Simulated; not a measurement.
## SnSeS (model structure): accuracy against cost in an optics calculation

Aim: the cheapest settings that give the static response of SnSeS (model structure) within 1 % of the best run.

Method: DFT, PBE, plane-wave PAW, default files, scalar-relativistic, independent-particle optical response without local fields.

In doubt: the program warns that the response may not be converged on this k-mesh (in some of the runs), which bears on dielectric and field responses.

## Step 1: The starting structure

The cell holds 3 atoms: 1 Sn, 1 Se and 1 S. Cell: a = 3.317 Å, b = 3.317 Å, c = 29.354 Å, α = 90.0°, β = 90.0°, γ = 120.0°. All Ti replaced by Sn in a single layer of TiSeS. Vacuum lies along c. The height across the vacuum is the one that the program set for its solve, not the one typed.

## Step 2: Relaxation

Spectra hang on bond lengths, so the cell is first brought to its minimum.

input.yaml

```yaml
crystal:
  lattice:
    - [3.31702573, 0.0, 0.0]
    - [-1.65851287, 2.87262855, 0.0]
    - [0.0, 0.0, 18.92030911]
  atoms:
    - { symbol: Sn, position: [0.0, 0.0, 0.49346447] }
    - { symbol: Se, position: [0.66666667, 0.33333333, 0.57338539] }
    - { symbol: S, position: [0.33333333, 0.66666667, 0.42661461] }
  periodic: [true, true, false]
kpoints:
  mp_grid: { grid: [8, 8, 1] }
scf:
  occupations: { method: fermi_dirac, width: 0.05 }
hamiltonian:
  xc: pbe
  pseudopotentials: { kind: paw }
output:
  forces: true
  stress: true
relax:
  f_tol: 0.02
  max_steps: 50
  cell: {}
```

Command:

```console
> dft run input.yaml --threads 4 --pin off --max-ram 8192MiB --backend cpu --events-out ev --progress --plain --runs-dir out
```

Numbers of over 12 decimals in the logs are rounded to 6 here.

Output:

```text
[...]
F+E_penalty+E_count = -12396.38999029 eV   max|allowed force component| = 4.918e-3 eV/Å   (the final SCF, on the basis selected at the relaxed cell)
  cell:  # Å, volume = 364.1692 Å³
    - [3.784891, 3.293926723433142e-9, 0]
    - [-1.892446, 3.277812, 0]
    - [0, 0, 29.353897]
  atoms:
    - { symbol: Sn, position: [-1.943685556166281e-19, 1.9436855561662993e-19, 0.319095] }
    - { symbol: Se, position: [0.666667, 0.333333, 0.374107] }
    - { symbol: S, position: [0.333333, 0.666667, 0.269423] }
[key lines of the parts left out:]
SCF converged after 8 iterations
Free energy (F): -12396.389990 eV
Fermi energy:    -5.745853 eV
P = ½ c Tr σ = 0.0185 N/m
```

It took 17 s on 4 threads of Arm Neoverse V2, shared host; peak memory 0.69 GiB; 54 s of CPU time.

The relaxation ends with a largest force component of 0.0049 eV/Å.

## Step 3: Ground state and bands

The self-consistent density comes first; it also tells whether there is a gap, which decides the occupations and the need for a Drude term.

input.yaml

```yaml
crystal:
  lattice:
    - [3.7848912485, 3.3e-09, 0.0]
    - [-1.8924456271, 3.2778119701, 0.0]
    - [0.0, 0.0, 29.3538970518]
  atoms:
    - { symbol: Sn, position: [0.0, 0.0, 0.3190947777] }
    - { symbol: Se, position: [0.6666666667, 0.3333333333, 0.3741074809] }
    - { symbol: S, position: [0.3333333333, 0.6666666667, 0.2694232275] }
  periodic: [true, true, false]
kpoints:
  mp_grid: { grid: [7, 7, 1] }
  band_path:
    path:
      - [0.0, 0.0, 0.0]
      - [0.5, 0.0, 0.0]
      - [0.33333333, 0.33333333, 0.0]
      - [0.0, 0.0, 0.0]
    npoints: 16
scf:
  occupations: { method: fermi_dirac, width: 0.05 }
  n_extra_bands: 7
hamiltonian:
  xc: pbe
  pseudopotentials: { kind: paw }
output:
  forces: true
  stress: true
  populations: true
  write_bands: true
```

Output:

```text
[...]
Crystal: 3 atoms, lattice volume = 364.169 Å³
Basis set: ecut = 420 eV, 7107 PW (Γ), exchange–correlation on 54×54×400 points (8 copies of the dense FFT grid, shifted against one another)
Bands: 25, of which v1, the nominal top of the filled ones, is band 18 counted from 1 (17 counted from 0)
[...]
k-points: 8 of 49 (time reversal used)
[...]
SCF 1 converged in 8 iterations: F = -12396.388000 eV  dr2 = 2.02e-8
[...]
SCF converged after 8 iterations
Free energy (F): -12396.388000 eV
[...]
Fermi energy:    -5.717618 eV
[...]
```

The job ended after 6.4 s (4 threads; peak memory 0.78 GiB; 24 s of CPU time).

There is a gap, 0.97 eV on the path, so no carriers' term is needed.

## Step 4: Spectrum

The spectrum is a sum over vertical transitions between filled and empty bands at the fixed density, so many empty bands are needed.

input.yaml, the sections that differ from step 3:

```yaml
kpoints:
  mp_grid: { grid: [7, 7, 1] }
scf:
  occupations: { method: fixed }
output:
  optics:
    e_range: [0, 15]
    de: 0.05
    sigma: 0.15
    nscf_kmesh: { grid: [18, 18, 1] }
    bands: { spectra_wanted_up_to: 15 }
# crystal, hamiltonian: as in step 3
```

Output:

```text
[...]
Crystal: 3 atoms, lattice volume = 364.169 Å³
Basis set: ecut = 420 eV, 7107 PW (Γ)
Bands: 22, of which v1, the nominal top of the filled ones, is band 18 counted from 1 (17 counted from 0)
[...]
k-points: 8 of 49 (time reversal used)
[...]
SCF 1 converged in 13 iterations: F = -12396.388000 eV  dr2 = 4.51e-12
[...]
SCF converged after 13 iterations
Free energy (F): -12396.388000 eV
[...]
Fermi energy:    -6.244306 eV
[...]
(head of the table of spectra)
# eps_inf(xx yy zz) = 2.942096 2.942096 2.317396
# eps_inf_bands = all
# eps_inf_summed_bands(xx yy zz) = 2.925366 2.925366 2.300500
# eps_inf_completed(xx yy zz) = 2.942096 2.942096 2.317396
# k_sum = mesh_cells
# eps2_relative_error = 0.0008
# eps_inf_relative_error = 0.0041
# f_sum_n_eff(xx yy zz) = 17.380040 17.380040 17.327799 of n_electrons = 36.000000
# f_sum_n_eff_momentum_only(xx yy zz) = 16.971246 16.971246 16.903755
# n_bands = 78
# n_bands_set_by = photon_energy
# valid_up_to_ev = 21.398946
# evaluated_top_ev = 70.750000
# all_electron_strengths = true
# band_completion = completed
# lanczos_steps = 5
# wanted_up_to_ev = 15.000000
# change_inside_cells = 0.0001 (estimated)
```

It took 82 s on 4 threads; peak memory 1.5 GiB; 5.3 min of CPU time.

The absorbance of the free sheet, E ∥ x or y has structure finer than the step of the table below, so its rows give means over 0.5 eV, whole bins alone (the curve runs from 0 to 15 eV). Peaks (eV: height): 3.60: 19.5, 4.70: 22.3, 6.40: 16.5, 8.65: 13.6.

The absorbance of the free sheet, E ∥ x or y by photon energy; means over each step:

```tsv
photon energy (eV)	absorbance of the free sheet, E ∥ x or y (%)
0.5	0
1.0	0.00896
1.5	0.758
2.0	2.00
2.5	3.25
3.0	4.87
3.5	15.6
4.0	13.8
4.5	16.7
5.0	16.8
5.5	13.3
6.0	15.0
6.5	15.3
7.0	8.03
7.5	5.57
8.0	6.16
8.5	11.4
9.0	10.4
9.5	7.18
10.0	6.20
10.5	4.74
11.0	4.99
11.5	5.15
12.0	4.54
12.5	4.44
13.0	3.72
13.5	3.52
14.0	2.89
14.5	2.59
```

## Step 5: K-mesh of the sum at mesh points

A plain sum over mesh points converges slowly, because sharp features of the joint density of states are sampled at few places.

input.yaml, as its differences from that of step 4:

```diff
@@ -22,3 +22,4 @@
     sigma: 0.15
-    nscf_kmesh: { grid: [18, 18, 1] }
+    nscf_kmesh: { grid: [7, 7, 1] }
+    kdotp_interpolation: "off"
     bands: { spectra_wanted_up_to: 15 }
```

The other runs of the series differ from it in this setting alone.

```tsv
k-mesh of the sum at mesh points	static polarisability along x (Å)	against the last (%)	curve against the last (%)	time	memory (GiB)
7×7×1	4.868	+7.29	31.7	14 s	0.96
9×9×1	4.654	+2.58	25.8	20 s	0.99
12×12×1	4.564	+0.59	12.3	28 s	1.1
16×16×1	4.541	+0.08	9.0	42 s	1.2
22×22×1	4.537	+0.00	4.9	73 s	1.7
30×30×1	4.537	+0.00	0.0	2.1 min	2.5
```

The curve's departure is the area between Im ε of a run and of the last, over the area under the last, as far as both reach. Times are for 4 threads of Arm Neoverse V2, shared host.

The absorbance of the free sheet has structure finer than the step of the table below, so its rows give means over 0.5 eV, whole bins alone (the curve runs from 0 to 15 eV). Peaks (eV: height): 7×7×1 3.45: 20.8, 4.00: 19.5, 4.60: 26.8, 5.95: 24.7, 6.50: 16.9, 7.10: 10.4, 8.90: 14.3; 16×16×1 3.70: 19.6, 4.90: 20.2, 6.40: 16.4, 8.65: 14.7; 30×30×1 3.65: 19.0, 4.70: 22.2, 6.40: 16.6, 8.65: 13.6.

The runs together. Table of absorbance of the free sheet by photon energy; means over each step:

```tsv
photon energy (eV)	7×7×1 (%)	16×16×1 (%)	30×30×1 (%)
0.5	0	0	0
1.0	0.0259	0.0135	0.00906
1.5	1.57	0.779	0.759
2.0	1.72	1.99	2.00
2.5	4.69	3.15	3.26
3.0	3.82	5.03	4.89
3.5	18.4	15.4	15.5
4.0	13.5	13.5	13.9
4.5	17.5	17.1	16.7
5.0	11.0	17.2	16.8
5.5	11.9	13.1	13.3
6.0	18.7	14.9	15.0
6.5	14.6	15.3	15.3
7.0	8.69	8.14	8.03
7.5	4.99	5.48	5.59
8.0	5.45	6.28	6.13
8.5	10.7	11.4	11.4
9.0	11.6	9.99	10.4
9.5	7.49	7.41	7.15
10.0	5.04	6.35	6.21
10.5	4.85	4.32	4.74
11.0	6.12	5.23	5.00
11.5	3.60	5.01	5.17
12.0	4.38	4.68	4.54
12.5	6.01	4.41	4.43
13.0	3.52	3.69	3.71
13.5	2.76	3.58	3.52
14.0	2.83	2.86	2.90
14.5	2.82	2.65	2.59
```

From 12×12×1 on, the result stays within 1 % of the last run, at 23 % of its time. The whole curve is within 5 % from 22×22×1 on.

## Step 6: K-mesh with k·p interpolation

Interpolation inside the mesh's cells should converge on much coarser meshes.

input.yaml, as its differences from that of step 5:

```diff
@@ -22,4 +22,3 @@
     sigma: 0.15
-    nscf_kmesh: { grid: [7, 7, 1] }
-    kdotp_interpolation: "off"
+    nscf_kmesh: { grid: [6, 6, 1] }
     bands: { spectra_wanted_up_to: 15 }
```

The other runs of the series differ from it in this setting alone.

```tsv
k-mesh with k·p interpolation	static polarisability along x (Å)	against the last (%)	main peak (eV)	curve against the last (%)	time	memory (GiB)
6×6×1	4.535	-0.04	4.71	0.1	22 s	1.1
9×9×1	4.536	-0.02	4.71	0.1	38 s	1.3
12×12×1	4.537	-0.01	4.71	0.1	49 s	1.4
18×18×1	4.537	-0.01	4.71	0.1	82 s	1.5
24×24×1	4.537	+0.00	4.71	0.0	2.1 min	2.2
```

Times are for 4 threads of Arm Neoverse V2, shared host.

The absorbance of the free sheet has structure finer than the step of the table below, so its rows give means over 0.5 eV, whole bins alone (the curve runs from 0 to 15 eV). Peaks (eV: height): 6×6×1 3.60: 19.5, 4.70: 22.3, 6.40: 16.5, 8.65: 13.6; 12×12×1 3.60: 19.5, 4.70: 22.3, 6.40: 16.5, 8.65: 13.6; 24×24×1 3.60: 19.5, 4.70: 22.3, 6.40: 16.5, 8.65: 13.6.

The runs together. The absorbance of the free sheet by photon energy; means over each step:

```tsv
photon energy (eV)	6×6×1 (%)	12×12×1 (%)	24×24×1 (%)
0.5	0	0	0
1.0	0.00893	0.00900	0.00891
1.5	0.758	0.758	0.758
2.0	2.00	2.00	2.00
2.5	3.25	3.25	3.26
3.0	4.87	4.87	4.87
3.5	15.5	15.5	15.6
4.0	13.8	13.8	13.8
4.5	16.7	16.7	16.7
5.0	16.8	16.8	16.8
5.5	13.3	13.3	13.3
6.0	15.0	15.0	15.0
6.5	15.3	15.3	15.3
7.0	8.03	8.03	8.03
7.5	5.57	5.57	5.57
8.0	6.17	6.16	6.16
8.5	11.3	11.4	11.4
9.0	10.4	10.4	10.4
9.5	7.18	7.18	7.18
10.0	6.20	6.20	6.20
10.5	4.74	4.74	4.74
11.0	4.99	4.99	4.99
11.5	5.15	5.15	5.15
12.0	4.54	4.54	4.55
12.5	4.43	4.44	4.44
13.0	3.72	3.72	3.72
13.5	3.52	3.52	3.52
14.0	2.89	2.89	2.89
14.5	2.59	2.59	2.59
```

Even the cheapest run, 6×6×1, lies within 1 % of the last. The whole curve is within 5 % from 6×6×1 on.

## Step 7: Number of bands

Each empty band adds transitions at higher energy and a little to the static response.

input.yaml, as its differences from that of step 6:

```diff
@@ -22,3 +22,3 @@
     sigma: 0.15
-    nscf_kmesh: { grid: [6, 6, 1] }
-    bands: { spectra_wanted_up_to: 15 }
+    nscf_kmesh: { grid: [18, 18, 1] }
+    bands: { spectra_wanted_up_to: 6 }
```

The other runs of the series differ from it in this setting alone.

```tsv
number of bands	polarisability from the summed bands alone (angstrom)	against the last (%)	main peak (eV)	time	memory (GiB)
29 bands	4.341	-4.20	4.71	40 s	1.2
47 bands	4.476	-1.21	4.71	57 s	1.4
78 bands	4.497	-0.74	4.71	82 s	1.5
161 bands	4.52	-0.24	4.71	3.2 min	2.2
315 bands	4.531	+0.00	4.71	10 min	4.1
```

Times are for 4 threads of Arm Neoverse V2, shared host.

The runs together. The absorbance of the free sheet, 29 bands = 78 bands = 315 bands by photon energy; read off at these points:

```tsv
photon energy (eV)	absorbance of the free sheet, 29 bands = 78 bands = 315 bands (%)
1.00	1.3e-4
1.20	0.0335
1.40	0.423
1.60	1.02
1.80	1.83
2.00	2.04
2.20	2.10
2.40	2.35
2.60	4.10
2.80	4.45
3.00	4.71
3.20	5.66
3.40	13.6
3.60	19.5
3.80	15.7
4.00	13.2
4.20	13.2
4.40	13.3
4.60	19.7
4.70	22.3
4.80	20.8
5.00	15.9
5.20	14.6
5.40	14.1
5.60	12.4
5.80	13.1
6.00	16.1
6.20	15.3
6.40	16.5
```

From 78 bands on, the result stays within 1 % of the last run, at 14 % of its time. With the program's estimate for the higher bands added, the runs give 4.537 to 4.537, so the estimate removes most of this error.

## Step 8: Basis size

The basis has to describe filled and empty states alike.

input.yaml, as its differences from that of step 7:

```diff
@@ -17,2 +17,4 @@
   pseudopotentials: { kind: paw }
+basis:
+  ecutwfc: 230.0
 output:
@@ -23,2 +25,2 @@
     nscf_kmesh: { grid: [18, 18, 1] }
-    bands: { spectra_wanted_up_to: 6 }
+    bands: { spectra_wanted_up_to: 15 }
```

The other runs of the series differ from it in this setting alone.

```tsv
basis size	static polarisability along x (Å)	against the last (%)	main peak (eV)	curve against the last (%)	time	memory (GiB)
230 eV	4.557	+0.45	4.76	6.3	40 s	1.2
290 eV	4.534	-0.05	4.72	1.2	53 s	1.4
360 eV	4.537	+0.02	4.71	0.2	67 s	1.4
420 eV	4.537	+0.00	4.71	0.1	82 s	1.5
520 eV	4.536	-0.00	4.71	0.0	1.8 min	1.8
670 eV	4.536	+0.00	4.71	0.0	2.6 min	2.4
```

Times are for 4 threads of Arm Neoverse V2, shared host.

Even the cheapest run, 230 eV, lies within 1 % of the last. The whole curve is within 5 % from 290 eV on.

## Step 9: K-mesh of the static perturbation run

This series holds local fields and the functional's kernel, unlike the sums above. Perturbation theory needs no empty bands, but the field response converges with the mesh more slowly than the energy.

input.yaml, the sections that differ from step 8:

```yaml
kpoints:
  mp_grid: { grid: [5, 5, 1] }
dielectric:
  field_mesh: kpoints
# crystal, scf, hamiltonian: as in step 8
# basis: removed
# output: removed
```

The other runs of the series differ from it in this setting alone.

```tsv
k-mesh of the static perturbation run	static polarisability along x (Å)	against the last (%)	time	memory (GiB)
5×5×1	3.787	-9.91	12 s	0.9
6×6×1	3.959	-5.82	17 s	1
8×8×1	4.122	-1.95	26 s	1.2
11×11×1	4.204	+0.00	45 s	1.6
```

Times are for 4 threads of Arm Neoverse V2, shared host.

The last two runs still differ by 1.9 %, so the k-mesh of the static perturbation run isn't converged to 1 % within this series.

## Step 10: Outcome

```json
{
  "k-mesh of the sum at mesh points": "12×12×1 (4.564 Å, 28 s)",
  "k-mesh with k·p interpolation": "6×6×1 (4.535 Å, 22 s)",
  "number of bands": "78 bands (4.497 angstrom, 82 s)",
  "basis size": "230 eV (4.557 Å, 40 s)",
  "k-mesh of the static perturbation run": "not converged (4.204 Å, 45 s)"
}
```

**Reading.** Settings that hold the static response within 1 %: k-mesh of the sum at mesh points: 12×12×1; number of bands (summed bands alone): 78 bands; basis size: 230 eV; k-mesh with k·p interpolation: 6×6×1. Not converged here: k-mesh of the static perturbation run. The static response is most sensitive to the k-mesh of the static perturbation run, where the cheapest run is off by 9.9 %. For the whole curve within 5 %: k-mesh of the sum at mesh points: 22×22×1; k-mesh with k·p interpolation: 6×6×1; basis size: 290 eV. Converging each setting alone doesn't prove that they hold together. Convergence concerns the numerics only. In the base spectrum excitons and phonon-assisted transitions are missing, and so are local fields; PBE gaps are as a rule too small, which pulls the onset down and the polarisability up. In the base run ε includes the program's bounded estimate of what the bands above those summed add. Spin-orbit coupling is left out although heavy atoms are present. In the base run the cell is 29.4 Å high, and the in-plane polarisability is (ε − 1) times that height over 4π; a run in another cell uses its own height.

[Logs are printed without paths, hosts, clocks, repeated set-up lines and the standing remarks that a program may print on its own settings, such as how far it seeks lower states.]

[Hosts, paths, dates, database ids (printed as entryN), source tags and the programs' standing remarks are cut or masked in the printed files.]
